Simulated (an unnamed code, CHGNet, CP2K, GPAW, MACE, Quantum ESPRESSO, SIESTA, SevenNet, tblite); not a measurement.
# What went wrong? GPAW on CuH2SeO5 (P-1) (72 atoms)

Program: GPAW 26.7.0, a calculation on a cell of 8 Cu, 16 H, 8 Se and 40 O, 10.7 Å³ an atom.

Contents of run.py:

```python
import numpy as np
from ase.io import read
from gpaw import GPAW, FermiDirac

atoms = read("structure.xyz")
atoms.calc = GPAW(
    mode="lcao",
    basis="dzp",
    h=0.45,
    xc="PBE",
    kpts={"size": (1, 1, 1), "gamma": True},
    occupations=FermiDirac(0.05),
    maxiter=60,
    symmetry={"point_group": False},
    txt="gpaw.txt",
)
energy = atoms.get_potential_energy(force_consistent=True)
forces = atoms.get_forces()
print(f"energy {energy:.6f} eV")
print("forces (eV/A)")
for i, (a, f) in enumerate(zip(atoms, forces)):
    print(f"{i:4d} {a.symbol:2s} {f[0]:10.5f} {f[1]:10.5f} {f[2]:10.5f}")
print(f"Fermi level {atoms.calc.get_fermi_level():.4f} eV")
for k in range(len(atoms.calc.get_ibz_k_points())):
    for s in range(atoms.calc.get_number_of_spins()):
        e = atoms.calc.get_eigenvalues(kpt=k, spin=s)
        n = np.searchsorted(e, atoms.calc.get_fermi_level())
        print(f"k {k} spin {s} levels about the Fermi level:", np.round(e[max(n - 6, 0):n], 4).tolist(), "|", np.round(e[n:n + 6], 4).tolist())
```

Contents of structure.xyz:

```xyz
72
Lattice="10.25060 0.00000 0.00000 -1.37915 10.95553 0.00000 -2.12233 -2.09052 6.84352" Properties=species:S:1:pos:R:3 pbc="T T T"
Cu 7.71239 0.62971 6.83893
Cu 1.58201 -0.98451 3.54816
H 1.85707 3.44430 1.25168
H 0.41973 0.05944 5.55153
H 1.13310 2.01686 1.85651
H 1.10307 1.38831 4.98858
Se -1.78765 3.24656 4.98078
Se 4.17877 0.23167 1.88334
O 1.12548 2.92822 1.42838
O 1.30932 0.37911 5.42390
[... 58 atom lines left out ...]
O 4.98332 5.83432 2.44786
O 6.16069 8.48527 4.44179
O 3.64566 8.74701 3.81807
O 7.41211 5.49123 3.16574
```

The run is started by

```bash
$ OMP_NUM_THREADS=1 python run.py > output.txt
```

Output:

```text
energy 330.936550 eV
forces (eV/A)
   0 Cu    4.71748    1.38048    1.59640
   1 Cu   -7.57652   -2.27778   -2.05806
   2 H  -102.45674  -66.56200  -56.42567
   3 H    97.53955  -62.88216  -10.16381
   4 H   -10.66624   54.35864  -56.04388
   5 H   -64.33317  -64.30948   -2.69338
   6 Se    5.92933   -5.14456    6.66638
   7 Se    2.16684   -0.71277   -5.09128
   8 O  -212.80892  -56.85185  -93.67572
   9 O  -138.65762  -38.55718  -39.77981
  10 O   259.59462  199.58050   97.44669
  11 O  -198.99537  -73.01117 -204.22153
  12 O  -107.23216  -87.20203 -109.17197
  13 O     9.95423   15.56202   84.79005
  14 O  -177.95567  -23.22001 -182.28267
  15 O    74.45648   12.56086   80.19418
  16 O  -209.81726 -196.45998 -298.96260
  17 O   138.50408  115.92168  122.37244
  18 Cu   -0.04884   -0.57229    1.66293
  19 Cu   -5.31468   -0.64707   -2.40202
  20 H   -62.42743   52.99366  -68.43593
  21 H   -48.11014   68.56165    3.48371
  22 H    42.49062   -7.15752   12.87147
  23 H   -32.03717   45.43979   60.20238
[...]
64 O   336.46577  200.48919  150.13157
  65 O    69.61981  -78.67728 -266.85203
  66 O   -46.62306  109.04204   -0.43589
  67 O    24.04287   89.30051  -45.78635
  68 O  -145.66691  -73.05649 -129.18938
  69 O   172.42105   84.93533   45.05414
  70 O  -266.65349 -162.63288 -159.10127
  71 O  -110.20394  133.10816   24.10324
Fermi level 4.5067 eV
k 0 spin 0 levels about the Fermi level: [3.9208, 4.0462, 4.2695, 4.3188, 4.3812, 4.48] | [4.5669, 4.5714, 4.6828, 4.8206, 5.833, 6.4092]
```

gpaw.txt:

```text
Input parameters:
  mode=LCAO(),
  basis={'default': 'dzp'},
  h=0.45,
  kpts=MonkhorstPack(size=(1, 1, 1), gamma=True),
  maxiter=60,
  occupations=Occupations(name='fermi-dirac', width=0.05, fixmagmom=False),
  symmetry=Symmetry(point_group=False),
  xc=XC(name='PBE')
Unit cell  # Å
| periodic |         x |         y |        z |   lengths |     angles |
|----------|-----------|-----------|----------|-----------|------------|
|      yes | 10.250600 |  0.000000 | 0.000000 | 10.250600 | 104.027003 |
[... lines left out ...]
  Fermi-Dirac:
[... lines left out ...]
convergence criteria:
- Maximum [total energy] change in last 3 cyles: 0.0005 eV / valence electron
[... lines left out ...]
Converged in 30 steps
SCF loop duration: 41.225 s (1.374 s/step)
Energy contributions relative to reference atoms: (reference = -970833.806415)
Energy contributions:
  Kinetic:         425.589064
  Coulomb:         -22.123001
  Zero:            308.258909
  External:          0.000000
  Xc:             -380.559426
  Entropy:          -0.228997
  Spinorbit:         0.000000
  ----------------------------
  Free energy:     330.936550
  Extrapolated:    331.051049
dipole moment: (39.209987, -47.072207, 24.137444)  # |e|*Ang
Fermi level: 4.507
Eigenvalues  # (at kpt = [0.000, 0.000, 0.000])
| band index |      eig [eV] | occ [0-2] |
|------------|---------------|-----------|
|          0 |       -21.363 |     2.000 |
|        ... |               |           |
|        188 |         3.771 |     2.000 |
|        189 |         3.790 |     2.000 |
[...]
|        203 |         7.177 |     0.000 |
|        ... |               |           |
|        239 |        12.692 |     0.000 |
Gap: 0.087 eV
Transition (v -> c):
  (s=0, k=0, n=195, [0.00, 0.00, 0.00]) -> (s=0, k=0, n=196, [0.00, 0.00, 0.00])
No difference between direct/indirect transitions
Force computation time: 2.497  # s
timing:  # [seconds]
```

Wall time 50 s (1 thread of Arm Neoverse V2, shared host); peak memory 0.28 GiB.

Banners, paths, timers and routine set-up lines are dropped from the logs unmarked, and long logs keep their key lines alone; longer cuts are marked.

Against a plane-wave PBE reference and this program's sound run:

- r.m.s. difference of force components: 109800 meV/Å
- longest difference of force vectors: 437400 meV/Å
- force difference over r.m.s. force: 5330 %
- slope of forces against the reference's: 4.961
- energy less the same-level run's: 9075 meV/atom
- r.m.s. force difference from the same-level run: 109800 meV/Å

**Question.** What is wrong with this input?

A grid far too coarse: grid spacing 0.45 Å. The sound run has grid spacing 0.18 Å.

The run converged all the same, so the exit status doesn't show the fault.

[Also dropped from logs without a mark: logging warnings of Python, and SIESTA's first energy breakdown and zero terms.]

[Logs are printed without paths, hosts, clocks, repeated set-up lines and the standing remarks that a program may print on its own settings, such as how far it seeks lower states.]

[Hosts, paths, dates, database ids (printed as entryN), source tags and the programs' standing remarks are cut or masked in the printed files.]

[This study's Quantum ESPRESSO runs used version 7.5.]
